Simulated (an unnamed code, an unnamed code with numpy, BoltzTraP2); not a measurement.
# MoS2: band edges, effective masses and transport, part 4 of 4

Wanted: the gap, valleys, effective masses and constant-relaxation-time transport of MoS2.

unnamed code; DFT PBEsol, scalar-relativistic, plane waves, PAW.

So far, gap on the ground-state mesh (eV): step 2 (a first look on a coarse mesh) 0.896; step 3 (relaxation) 1.00; step 4 (tighter thresholds) 1.00. The relaxed cell has a = 3.143, c = 18.846 Å (conventional setting).

## 8. Effective masses

The curvature is taken from levels at small steps around each extremum, in 13 directions and at two step lengths.

File input.yaml:

```yaml
crystal:
  lattice:
    - [1.5715565282, 0.9073384143, 6.2818355385]
    - [-1.5715565282, 0.9073384143, 6.2818355385]
    - [0.0, -1.8146773395, 6.2818354647]
  atoms:
    - { symbol: Mo, position: [1.0001015366, 0.0001015366, 0.0001015366] }
    - { symbol: S, position: [0.2507718236, 0.2507718236, 0.2507718236] }
    - { symbol: S, position: [0.4161266398, 0.4161266398, 0.4161266398] }
kpoints:
  mp_grid: { grid: [12, 12, 12] }
hamiltonian:
  xc: pbesol
scf:
  occupations: { method: gaussian, width: 0.01 }
  n_extra_bands: 9
output:
  eigenvalues: true
  eigenstates:
    kpoints:
      - [0.0, 0.180064107, -0.180064107]
      - [0.002000968, 0.178063139, -0.180064107]
      - [0.001155259, 0.181219366, -0.182374626]
      - [0.007998281, 0.188062388, -0.172065825]
      - [0.00223179, 0.1794661, -0.18169789]
      - [0.000598006, 0.177832317, -0.178430323]
      - [0.007070537, 0.184304848, -0.174408468]
      - [-0.004240741, 0.17299357, -0.185719746]
      [... 151 more points cut here ...]
checkpoint:
  read: start.run
  write: ck
  compress: false
  write_wavefunctions: false
  write_every: 100000
```

On the command line:

```sh
> dft run input.yaml --threads 2 --pin off --max-ram 5120MiB --backend cpu --events-out ev --progress --plain --runs-dir out
```

Numbers of over 12 decimals in the logs are rounded to 6 here.

The log of the run:

```text
[...]
Crystal: 3 atoms, lattice volume = 53.745 Å³
Basis set: ecut = 420 eV, 1029 PW (Γ), FFT grids on a1−a2, a2, −a2+a3
Bands: 22, of which v1, the nominal top of the filled ones, is band 13 counted from 1 (12 counted from 0)
Symmetry: 6 space group operations
[...]
k-points: 189 of 1728 (time reversal used)
[...]
SCF iter   3: F=-6670.168018 eV  HF=-6670.168018 eV  |F-HF|=2.01e-10  |Δ(HF+E_count)|=  1.37e-10  Δρ=6.63e-7  dr2=2.47e-10  ethr=1.89e-12  ⟨swp⟩=1.0  Hψ=9832  notcnv=0
SCF 1 converged in 3 iterations: F = -6670.168018 eV  dr2 = 2.47e-10
[...]
SCF converged after 3 iterations
Free energy (F): -6670.168018 eV
[...]
Internal energy: -6670.168018 eV  (E = F + TS)
E sigma→0 (E₀):  -6670.168018 eV
Fermi energy:    11.180421 eV
[...]
--- Band table (eV; the first three rows and the last of 189) ---
  k-point 0: bands = [... 9 lower, 8.5815, 8.5815, 9.3567, 9.5218, 12.9010, 12.9010, 13.2694, 13.2694, ... 5 higher]
  k-point 1: bands = [... 9 lower, 8.1228, 8.4069, 9.4555, 9.6603, 12.8026, 12.8986, 13.0759, 13.1599, ... 5 higher]
  k-point 2: bands = [... 9 lower, 7.8798, 7.9984, 9.3929, 9.6177, 12.2406, 12.8706, 12.9113, 13.5006, ... 5 higher]
  k-point 188: bands = [... 9 lower, 7.4309, 8.6026, 8.6026, 10.6782, 12.9761, 12.9761, 13.1643, 13.1643, ... 5 higher]
```

Run time: 14 s. Hardware: 2 threads of Intel Xeon Platinum 8375C at 2.90GHz (Ice Lake), shared host; peak memory 0.55 GiB.

This step gave:

| Item | Value |
| --- | --- |
| gap | 0.9871 eV |
| least direct gap at the extrema | 2.298 eV |

Principal masses from central differences at 0.008 and 0.03 1/Å; none where several bands meet, where no mass tensor could be fitted or where the gap at the point is too small for a parabola; further search points (duplicates, points on the flank of a listed extremum, points without a mass tensor) are left out. Band extrema:

| band | point | k1 | k2 | k3 | valleys in the zone | degeneracy | E - E_VBM (eV) | direct gap there (eV) | m1 (m_e) | m2 (m_e) | m3 (m_e) | DOS mass of one valley (m_e) | conductivity mass (m_e) | non-parabolicity (1/eV) |
| --- | --- | --- | --- | --- | --- | --- | --- | --- | --- | --- | --- | --- | --- | --- |
| conduction | (0,0.18,-0.18) | 0 | 0.1801 | -0.1801 | 6 | 1 | 0.9871 | 2.401 | 0.537 | 0.607 | 0.791 | 0.637 | 0.629 | - |
| valence | T | -0.5 | -0.5 | -0.5 | 1 | 1 | 0 | 2.298 | 0.818 | 0.846 | 0.846 | 0.837 | 0.837 | - |

Cartesian directions of the cell. Directional masses, by row:

| band | point | branch from the edge | offset from the edge (eV) | m along 100 (m_e) | m along 010 (m_e) | m along 001 (m_e) | m along 110 (m_e) | m along 101 (m_e) | m along 011 (m_e) | m along 111 (m_e) |
| --- | --- | --- | --- | --- | --- | --- | --- | --- | --- | --- |
| conduction | (0,0.18,-0.18) | 1 | 0 | 0.734 | 0.645 | 0.538 | 0.772 | 0.637 | 0.594 | 0.695 |
| valence | T | 1 | 0 | 0.846 | 0.846 | 0.816 | 0.846 | 0.832 | 0.832 | 0.837 |

The refined gap is 0.987 eV, 18 meV under the value on the ground-state mesh, which misses an extremum.

## 9. Boltzmann transport at constant relaxation time

The bands are interpolated by star functions and summed on a fine mesh. With rigid bands and one relaxation time τ, the Seebeck coefficient is free of τ and the conductivities scale with it.

This step: DFT PBEsol, scalar-relativistic, plane waves, PAW (unnamed code with numpy post-processing).

This step gave:

```yaml
hole_density_of_states_mass_at_300_k: 0.839 m_e, all valleys
electron_density_of_states_mass_at_300_k: 2.17 m_e, all valleys; rough where light
gap_used: 0.9871 eV
```

Rigid bands, constant relaxation time; rows that the mesh does not resolve are left out; y agrees with x. Transport, by row, the first 40 of 48 rows:

| T (K) | doping (cm^-3, + holes) | mu - E_VBM (eV) | S x (uV/K) | S z (uV/K) | sigma/tau x (1/(Ω m s)) | sigma/tau z (1/(Ω m s)) | kappa_e/tau x (W/(m K s)) | kappa_e/tau z (W/(m K s)) | S² sigma/tau x (W/(m K² s)) | S² sigma/tau z (W/(m K² s)) | R_H, B along z (cm³/C) | Lorenz number (1e-8 V²/K²) | conductivity mass (m_e) | minority/majority carriers | mean S with tau ~ 1/DOS (uV/K) |
| --- | --- | --- | --- | --- | --- | --- | --- | --- | --- | --- | --- | --- | --- | --- | --- |
| 300 | -1.00e21 | 1.136 | -78.8 | -70 | 3.37e19 | 4.27e19 | 2.50e14 | 2.93e14 | 2.10e11 | 2.09e11 | -0.00606 | 2.41 | 0.768 | 1.60e-21 | -22.9 |
| 300 | -3.00e20 | 1.051 | -131.2 | -129.7 | 1.09e19 | 1.41e19 | 7.03e13 | 8.76e13 | 1.87e11 | 2.37e11 | -0.0204 | 2.12 | 0.707 | 1.40e-19 | -87.4 |
| 300 | -1.00e20 | 1.003 | -208.7 | -207.8 | 3.71e18 | 4.82e18 | 2.20e13 | 2.79e13 | 1.62e11 | 2.08e11 | -0.0614 | 1.96 | 0.691 | 2.70e-18 | -162.5 |
| 300 | -3.00e19 | 0.9649 | -306.1 | -305.2 | 1.12e18 | 1.46e18 | 6.41e12 | 8.17e12 | 1.05e11 | 1.36e11 | -0.205 | 1.89 | 0.685 | 4.00e-17 | -257.6 |
| 300 | -1.00e19 | 0.9344 | -398.8 | -398 | 3.74e17 | 4.87e17 | 2.12e12 | 2.70e12 | 5.96e10 | 7.71e10 | -0.615 | 1.87 | 0.684 | 3.90e-16 | -349.5 |
| 300 | -3.00e18 | 0.9025 | -501.9 | -501.1 | 1.12e17 | 1.46e17 | 6.33e11 | 8.07e11 | 2.83e10 | 3.67e10 | -2.05 | 1.86 | 0.683 | 4.40e-15 | -452.3 |
| 300 | -1.00e18 | 0.8739 | -596.4 | -595.5 | 3.75e16 | 4.88e16 | 2.11e11 | 2.69e11 | 1.33e10 | 1.73e10 | -6.15 | 1.86 | 0.683 | 4.00e-14 | -546.7 |
| 300 | -1.00e17 | 0.8143 | -794.7 | -793.9 | 3.75e15 | 4.88e15 | 2.11e10 | 2.69e10 | 2.37e9 | 3.07e9 | -61.5 | 1.86 | 0.683 | 4.00e-12 | -745 |
| 300 | 1.00e17 | 0.136 | 670.5 | 667.7 | 3.31e15 | 3.32e15 | 1.85e10 | 1.82e10 | 1.49e9 | 1.48e9 | 62.5 | 1.85 | 0.851 | 4.00e-12 | 623 |
| 300 | 1.00e18 | 0.0761 | 472.4 | 469.7 | 3.31e16 | 3.32e16 | 1.86e11 | 1.82e11 | 7.38e9 | 7.32e9 | 6.25 | 1.86 | 0.851 | 4.00e-14 | 425.3 |
| 300 | 3.00e18 | 0.0467 | 378.5 | 375.8 | 9.92e16 | 9.94e16 | 5.60e11 | 5.48e11 | 1.42e10 | 1.40e10 | 2.08 | 1.87 | 0.852 | 4.30e-15 | 332 |
| 300 | 1.00e19 | 0.0124 | 277.6 | 274.8 | 3.30e17 | 3.31e17 | 1.89e12 | 1.85e12 | 2.55e10 | 2.50e10 | 0.625 | 1.89 | 0.853 | 3.40e-16 | 232.8 |
| 300 | 3.00e19 | -0.025 | 190.4 | 187.5 | 9.90e17 | 9.85e17 | 5.86e12 | 5.72e12 | 3.59e10 | 3.46e10 | 0.208 | 1.96 | 0.855 | 2.70e-17 | 149.8 |
| 300 | 1.00e20 | -0.0857 | 108.8 | 105.9 | 3.29e18 | 3.21e18 | 2.10e13 | 2.03e13 | 3.89e10 | 3.60e10 | 0.0626 | 2.13 | 0.864 | 7.60e-19 | 77.2 |
| 300 | 3.00e20 | -0.1865 | 57.3 | 54.8 | 9.74e18 | 9.18e18 | 6.75e13 | 6.35e13 | 3.19e10 | 2.76e10 | 0.021 | 2.31 | 0.885 | 5.10e-21 | 35.8 |
| 300 | 1.00e21 | -0.4049 | 26.8 | 25.7 | 3.08e19 | 2.75e19 | 2.22e14 | 1.99e14 | 2.21e10 | 1.82e10 | 0.00636 | 2.41 | 0.95 | 3.30e-25 | 13 |
| 600 | -1.00e21 | 1.111 | -145.2 | -133.5 | 3.22e19 | 3.85e19 | 4.07e14 | 4.72e14 | 6.80e11 | 6.87e11 | -0.00604 | 2.08 | 0.821 | 2.60e-11 | -69.3 |
| 600 | -3.00e20 | 1.014 | -223.4 | -213.8 | 1.02e19 | 1.27e19 | 1.28e14 | 1.48e14 | 5.09e11 | 5.80e11 | -0.0203 | 2.03 | 0.767 | 5.70e-10 | -150.6 |
| 600 | -1.00e20 | 0.9453 | -309.2 | -300.7 | 3.46e18 | 4.35e18 | 4.26e13 | 4.92e13 | 3.31e11 | 3.93e11 | -0.0612 | 1.99 | 0.75 | 6.40e-9 | -238 |
| 600 | -3.00e19 | 0.8786 | -409.8 | -401.6 | 1.04e18 | 1.32e18 | 1.28e13 | 1.47e13 | 1.75e11 | 2.12e11 | -0.204 | 1.97 | 0.745 | 7.70e-8 | -339 |
| 600 | -1.00e19 | 0.8206 | -503.5 | -495.5 | 3.49e17 | 4.40e17 | 4.25e12 | 4.90e12 | 8.84e10 | 1.08e11 | -0.612 | 1.96 | 0.743 | 7.10e-7 | -432.8 |
| 600 | -3.00e18 | 0.7579 | -606.9 | -598.9 | 1.05e17 | 1.32e17 | 1.28e12 | 1.47e12 | 3.86e10 | 4.74e10 | -2.04 | 1.96 | 0.743 | 8.00e-6 | -536.2 |
| 600 | -1.00e18 | 0.7009 | -701.4 | -693.4 | 3.49e16 | 4.40e16 | 4.31e11 | 4.96e11 | 1.72e10 | 2.12e10 | -6.12 | 1.99 | 0.742 | 7.20e-5 | -630.3 |
| 600 | -1.00e17 | 0.5822 | -885.4 | -880.6 | 3.54e15 | 4.46e15 | 1.04e11 | 1.08e11 | 2.77e9 | 3.46e9 | -59.6 | 4.57 | 0.738 | 0.0071 | -773.7 |
| 600 | 1.00e17 | 0.3265 | 745.4 | 736.5 | 3.32e15 | 3.25e15 | 1.02e11 | 1.16e11 | 1.85e9 | 1.76e9 | 60.8 | 5.4 | 0.86 | 0.0071 | 708.8 |
| 600 | 1.00e18 | 0.2075 | 563.2 | 558.8 | 3.28e16 | 3.20e16 | 3.74e11 | 3.55e11 | 1.04e10 | 9.97e9 | 6.26 | 1.89 | 0.867 | 7.20e-5 | 514.7 |
| 600 | 3.00e18 | 0.1501 | 469 | 464.6 | 9.83e16 | 9.58e16 | 1.11e12 | 1.04e12 | 2.16e10 | 2.07e10 | 2.09 | 1.86 | 0.867 | 7.90e-6 | 420.5 |
| 600 | 1.00e19 | 0.0856 | 366.3 | 361.9 | 3.28e17 | 3.19e17 | 3.70e12 | 3.49e12 | 4.39e10 | 4.17e10 | 0.627 | 1.86 | 0.868 | 6.80e-7 | 318.3 |
| 600 | 3.00e19 | 0.0225 | 274.4 | 270 | 9.81e17 | 9.52e17 | 1.13e13 | 1.06e13 | 7.39e10 | 6.94e10 | 0.209 | 1.89 | 0.87 | 6.70e-8 | 228 |
| 600 | 1.00e20 | -0.0613 | 179.8 | 175.5 | 3.26e18 | 3.12e18 | 3.89e13 | 3.64e13 | 1.05e11 | 9.62e10 | 0.0628 | 1.98 | 0.877 | 4.00e-9 | 137.6 |
| 600 | 3.00e20 | -0.1749 | 107.2 | 103.2 | 9.65e18 | 9.02e18 | 1.25e14 | 1.14e14 | 1.11e11 | 9.60e10 | 0.021 | 2.14 | 0.896 | 1.50e-10 | 71.9 |
| 600 | 1.00e21 | -0.3972 | 57 | 51.3 | 3.06e19 | 2.71e19 | 4.56e14 | 3.78e14 | 9.93e10 | 7.15e10 | 0.00636 | 2.44 | 0.958 | 6.00e-13 | 23.2 |
| 900 | -1.00e21 | 1.071 | -189.2 | -179.2 | 2.96e19 | 3.42e19 | 4.64e14 | 5.30e14 | 1.06e12 | 1.10e12 | -0.00597 | 1.73 | 0.905 | 1.00e-7 | -111.4 |
| 900 | -3.00e20 | 0.9539 | -280.6 | -270 | 9.30e18 | 1.11e19 | 1.49e14 | 1.70e14 | 7.33e11 | 8.08e11 | -0.0202 | 1.75 | 0.854 | 1.60e-6 | -200.5 |
| 900 | -1.00e20 | 0.8609 | -371 | -360.4 | 3.15e18 | 3.78e18 | 5.05e13 | 5.76e13 | 4.33e11 | 4.91e11 | -0.0607 | 1.75 | 0.839 | 1.60e-5 | -290.7 |
| 900 | -3.00e19 | 0.7646 | -472.9 | -462.4 | 9.50e17 | 1.14e18 | 1.56e13 | 1.77e13 | 2.12e11 | 2.44e11 | -0.203 | 1.79 | 0.834 | 1.80e-4 | -391.7 |
| 900 | -1.00e19 | 0.6787 | -564.6 | -554.7 | 3.18e17 | 3.83e17 | 6.24e12 | 6.87e12 | 1.01e11 | 1.18e11 | -0.604 | 2.11 | 0.831 | 0.0017 | -475.6 |
| 900 | -3.00e18 | 0.5863 | -641.9 | -637.4 | 9.86e16 | 1.18e17 | 5.27e12 | 5.24e12 | 4.06e10 | 4.81e10 | -1.88 | 5.55 | 0.818 | 0.018 | -474.9 |
| 900 | -1.00e18 | 0.5102 | -577.6 | -602.4 | 4.10e16 | 4.83e16 | 9.53e12 | 9.19e12 | 1.37e10 | 1.75e10 | -3.6 | 24.1 | - | 0.13 | -130.8 |
| 900 | -1.00e17 | 0.4395 | -149 | -233.7 | 2.63e16 | 2.87e16 | 1.43e13 | 1.46e13 | 5.84e8 | 1.57e9 | -0.647 | 59 | - | 0.78 | 365.6 |

Mean of the diagonal. The Seebeck coefficient by p-type doping:

| p-type doping (cm^-3) | 300 K (μV/K) | 600 K (μV/K) | 900 K (μV/K) |
| --- | --- | --- | --- |
| 1.0e17 | 670 | 742 | -12.5 |
| 1.0e18 | 472 | 562 | 423 |
| 3.0e18 | 378 | 468 | 492 |
| 1.0e19 | 277 | 365 | 416 |
| 3.0e19 | 190 | 273 | 326 |
| 1.0e20 | 108 | 178 | 228 |
| 3.0e20 | 56.5 | 106 | 148 |
| 1.0e21 | 26.4 | 55.1 | 87.1 |

The density of states has structure finer than the step of the table below, so its rows give means over 0.2 eV, whole bins alone (the curve runs from -1.5 to 2.48 eV). Peaks (eV: height): -1.44: 4.55, 1.78: 6.08, 1.90: 4.84, 2.22: 6.33.

Table of density of states by energy, zero at the valence-band maximum; means over each step:

| energy (eV) | density of states (states/eV/cell) |
| --- | --- |
| -1.4 | 3.45 |
| -1.2 | 2.54 |
| -1.0 | 1.96 |
| -0.8 | 1.11 |
| -0.6 | 0.478 |
| -0.4 | 0.214 |
| -0.2 | 0.134 |
| 0.0 | 0.0306 |
| 0.2 | 0 |
| 0.4 | 0 |
| 0.6 | 0 |
| 0.8 | 0 |
| 1.0 | 0.156 |
| 1.2 | 1.01 |
| 1.4 | 1.98 |
| 1.6 | 3.00 |
| 1.8 | 4.22 |
| 2.0 | 3.71 |
| 2.2 | 4.85 |

The hot, lightly doped rows show conduction by both carriers. Its onset is set by the gap, which a semilocal level does not get right.

Settings: bands on 18×18×18 points, 3234 star functions (5 a point), sums on 120×120×120; no shift of the gap.

The thermal density-of-states mass of electrons, 2.2 mₑ, agrees with 2.1 mₑ from the curvature and the valley count.

## 10. The same bands in BoltzTraP2

A public code on the same bands checks the own sums.

This step: DFT PBEsol, scalar-relativistic, plane waves, PAW; rigid bands, constant relaxation time (BoltzTraP2 26.3.1).

On the command line:

```sh
> btp2 -vv -n 2 interpolate -m 5 -e -0.1 -E 0.1 boltztrap.boltztrap
> btp2 -vv -n 2 integrate interpolation.bt2 250:800:250
```

The log of the run:

```text
[... loader messages cut ...]
INFO    │ successfully loaded a VASP calculation
INFO    │ Fermi energy: 0.410873
INFO    │ Number of independent second-order linear response tensors: 2
INFO    │ Nvalence (before BANDANA) = 26.0
INFO    │ BANDANA output
INFO    │ 9 0.237035 0.315454 True
INFO    │ 10 0.246787 0.320428 True
INFO    │ 11 0.289733 0.350274 True
INFO    │ 12 0.329119 0.392416 True
INFO    │ 13 0.429336 0.476862 True
INFO    │ 14 0.454036 0.488367 True
INFO    │ 15 0.470312 0.522806 True
INFO    │ 16 0.481665 0.556153 True
INFO    │ Nvalence (after BANDANA chops off low and high lying bands) = 8.0
INFO    │ there are 580 irreducible k points in the input
INFO    │ 2900 irreducible k points have been requested
INFO    │ 12 unique rotations
INFO    │ 34800 total k points in the sphere
INFO    │ 3047 irreducible k points have been generated
INFO    │ the interpolation took 0.993 s
INFO    │ about to save the results to <dir>
INFO    │ saving the results took 0.15 s
INFO    │ successfully loaded a BT2 calculation
INFO    │ Fermi energy: 0.410873
INFO    │ sucessfully loaded interpolation.bt2
INFO    │ rebuilding the bands took 1.62 s
INFO    │ computing the DOS took 1.02 s
INFO    │ smoothing the DOS took 0.000938 s
INFO    │ Temperatures: [250. 500. 750.]
INFO    │ Fermi level from DFT: 0.410873
INFO    │ Refined Fermi level: 0.410607
INFO    │ Intrinsic chemical potential for each T: [0.41060713 0.41060713 0.41060713]
INFO    │ Chemical potentials: [0.25806232 0.25845802 0.25885373 0.25924944 0.25964514 0.26004085
INFO    │  ...
INFO    │ computing the FD moments took 0.267 s
INFO    │ trace output file: interpolation.trace
INFO    │ conductivity/seebeck output file: interpolation.condtens
INFO    │ Hall coefficient output file: interpolation.halltens
INFO    │ JSON output file: interpolation.btj
```

It took 8.1 s on 2 threads; peak memory 0.66 GiB.

Resolved: 1.6 or more steps of the interpolation mesh to the thermal or Fermi wavevector, and some 400 points in the thermal shell; interpolated between the rows of .condtens and .halltens to the stated doping; y agrees with x. Transport, by row:

| T (K) | doping (cm^-3, + holes) | mu - E_VBM (eV) | S x (uV/K) | S z (uV/K) | sigma/tau x (1/(Ω m s)) | sigma/tau z (1/(Ω m s)) | kappa_e/tau x (W/(m K s)) | kappa_e/tau z (W/(m K s)) | R_H xyz, B along z (cm³/C) | resolved by the mesh |
| --- | --- | --- | --- | --- | --- | --- | --- | --- | --- | --- |
| 250 | -1.00e21 | 1.139 | -64.7 | -58 | 3.37e19 | 4.33e19 | 2.11e14 | 2.52e14 | -0.00607 | yes |
| 250 | -3.00e20 | 1.055 | -112.2 | -112.4 | 1.10e19 | 1.43e19 | 5.88e13 | 7.51e13 | -0.0203 | no |
| 250 | -1.00e20 | 1.01 | -186.8 | -187.2 | 3.76e18 | 4.86e18 | 1.84e13 | 2.37e13 | -0.0612 | no |
| 250 | -3.00e19 | 0.9757 | -282.1 | -282.4 | 1.14e18 | 1.47e18 | 5.37e12 | 6.95e12 | -0.204 | no |
| 250 | -1.00e19 | 0.9497 | -374 | -374.1 | 3.80e17 | 4.92e17 | 1.77e12 | 2.30e12 | -0.611 | no |
| 250 | -1.00e18 | 0.899 | -571.1 | -571.1 | 3.81e16 | 4.93e16 | 1.76e11 | 2.29e11 | -6.11 | no |
| 250 | 1.00e18 | 0.0579 | 446.1 | 443.5 | 3.34e16 | 3.38e16 | 1.56e11 | 1.54e11 | 6.19 | yes |
| 250 | 1.00e19 | 0.0037 | 252.3 | 250 | 3.33e17 | 3.35e17 | 1.60e12 | 1.58e12 | 0.621 | yes |
| 250 | 3.00e19 | -0.0298 | 167.7 | 165.8 | 9.85e17 | 9.86e17 | 5.05e12 | 4.91e12 | 0.209 | no |
| 250 | 1.00e20 | -0.0879 | 95.4 | 91.5 | 3.28e18 | 3.21e18 | 1.78e13 | 1.74e13 | 0.0627 | yes |
| 250 | 3.00e20 | -0.1872 | 48.2 | 45 | 9.64e18 | 9.14e18 | 5.79e13 | 5.37e13 | 0.0212 | yes |
| 250 | 1.00e21 | -0.4053 | 16.9 | 21.8 | 3.12e19 | 2.73e19 | 1.84e14 | 1.67e14 | 0.00628 | yes |
| 500 | -1.00e21 | 1.121 | -126.1 | -114.1 | 3.29e19 | 4.00e19 | 3.69e14 | 4.27e14 | -0.00607 | yes |
| 500 | -3.00e20 | 1.029 | -196.7 | -189.4 | 1.05e19 | 1.32e19 | 1.13e14 | 1.31e14 | -0.0204 | yes |
| 500 | -1.00e20 | 0.968 | -280.4 | -274.7 | 3.56e18 | 4.53e18 | 3.70e13 | 4.31e13 | -0.0612 | yes |
| 500 | -3.00e19 | 0.911 | -380.1 | -374.9 | 1.08e18 | 1.37e18 | 1.10e13 | 1.29e13 | -0.204 | yes |
| 500 | -1.00e19 | 0.8621 | -473.6 | -468.6 | 3.59e17 | 4.59e17 | 3.65e12 | 4.27e12 | -0.612 | yes |
| 500 | -1.00e18 | 0.7622 | -671.4 | -666.5 | 3.59e16 | 4.59e16 | 3.63e11 | 4.26e11 | -6.12 | yes |
| 500 | 1.00e18 | 0.1613 | 538.7 | 534.4 | 3.28e16 | 3.23e16 | 3.08e11 | 2.95e11 | 6.26 | yes |
| 500 | 1.00e19 | 0.0589 | 342.1 | 337.8 | 3.28e17 | 3.22e17 | 3.11e12 | 2.97e12 | 0.627 | yes |
| 500 | 3.00e19 | 0.0046 | 251.4 | 247.1 | 9.82e17 | 9.60e17 | 9.47e12 | 9.03e12 | 0.209 | yes |
| 500 | 1.00e20 | -0.071 | 159.6 | 155.5 | 3.27e18 | 3.14e18 | 3.29e13 | 3.12e13 | 0.0628 | yes |
| 500 | 3.00e20 | -0.1796 | 91.3 | 88.5 | 9.67e18 | 9.05e18 | 1.06e14 | 9.86e13 | 0.021 | yes |
| 500 | 1.00e21 | -0.4007 | 46.1 | 42.7 | 3.07e19 | 2.72e19 | 3.73e14 | 3.22e14 | 0.00635 | yes |
| 750 | -1.00e21 | 1.093 | -169.4 | -158.4 | 3.10e19 | 3.64e19 | 4.45e14 | 5.15e14 | -0.006 | yes |
| 750 | -3.00e20 | 0.9863 | -255.3 | -244.7 | 9.78e18 | 1.19e19 | 1.43e14 | 1.64e14 | -0.0203 | yes |
| 750 | -1.00e20 | 0.9058 | -343.8 | -333.7 | 3.31e18 | 4.06e18 | 4.81e13 | 5.51e13 | -0.0609 | yes |
| 750 | -3.00e19 | 0.8244 | -445.2 | -435.4 | 1.00e18 | 1.23e18 | 1.45e13 | 1.66e13 | -0.203 | yes |
| 750 | -1.00e19 | 0.7524 | -539.1 | -529.3 | 3.34e17 | 4.11e17 | 4.88e12 | 5.58e12 | -0.61 | yes |
| 750 | -1.00e18 | 0.6036 | -724.8 | -717.7 | 3.39e16 | 4.17e16 | 1.01e12 | 1.05e12 | -5.94 | yes |
| 750 | 1.00e18 | 0.2818 | 580 | 571.5 | 3.30e16 | 3.18e16 | 9.96e11 | 1.07e12 | 6.11 | yes |
| 750 | 1.00e19 | 0.1309 | 395.5 | 390.2 | 3.25e17 | 3.12e17 | 4.70e12 | 4.33e12 | 0.628 | yes |
| 750 | 3.00e19 | 0.0542 | 303 | 297.8 | 9.74e17 | 9.33e17 | 1.41e13 | 1.29e13 | 0.21 | yes |
| 750 | 1.00e20 | -0.0429 | 206.2 | 201.1 | 3.24e18 | 3.07e18 | 4.84e13 | 4.40e13 | 0.0629 | yes |
| 750 | 3.00e20 | -0.1653 | 129 | 124 | 9.58e18 | 8.89e18 | 1.55e14 | 1.37e14 | 0.0211 | yes |
| 750 | 1.00e21 | -0.3897 | 74.5 | 63.9 | 3.05e19 | 2.66e19 | 5.84e14 | 4.52e14 | 0.00635 | yes |

## 11. Outcome

| Quantity | Value |
| --- | --- |
| gap | 0.987 eV, indirect |
| valence-band maximum | T |
| conduction-band minimum | k = (0, 0.18, -0.18) |
| electron masses (mₑ) | 0.537, 0.607, 0.791 |
| electron valleys | 6 |
| hole masses (mₑ) | 0.818, 0.846, 0.846 |
| Seebeck coefficient at 300 K, n-type 1e19 cm⁻³ (x, y, z) | -399, -399, -398 µV/K |
| Seebeck coefficient at 300 K, p-type 1e19 cm⁻³ (x, y, z) | 278, 278, 275 µV/K |

**Reading.** MoS2 has an indirect gap of 0.99 eV at this level, from T to k = (0, 0.18, -0.18), with conductivity masses of 0.63 mₑ (from the curvature) for electrons and 0.84 mₑ for holes. At 1e20 cm⁻³ and 300 K the power factor over τ is larger for electrons, by a factor of 4.7; equal relaxation times are assumed, which favours heavy bands. At low doping and high temperature, carriers excited across this gap cut the Seebeck coefficient and raise the Lorenz number. Between 1e17 and 1e18 cm⁻³ the Seebeck coefficient of holes falls by 198 µV/K, the (k/e) ln 10 = 198 µV/K a decade of a non-degenerate gas. The Lorenz number goes from 1.85 there (1.86 for one parabolic band at constant τ) to 2.41 at 1e21 cm⁻³, near the degenerate limit of 2.44, in 1e-8 V²/K². Semilocal functionals usually give gaps that are too small, and light masses that are too light along with them. Spin–orbit coupling is left out, which can shift and split bands of the heavier elements. If the crystal is layered, the relaxed spacing and all that follows from it lack the dispersion forces that bind the layers.

[Launcher and loader lines and one remark on files are left out of these logs.]

[Logs are printed without paths, hosts, clocks, repeated set-up lines and the standing remarks that a program may print on its own settings, such as how far it seeks lower states.]

[Hosts, paths, dates, database ids (printed as entryN), source tags and the programs' standing remarks are cut or masked in the printed files.]
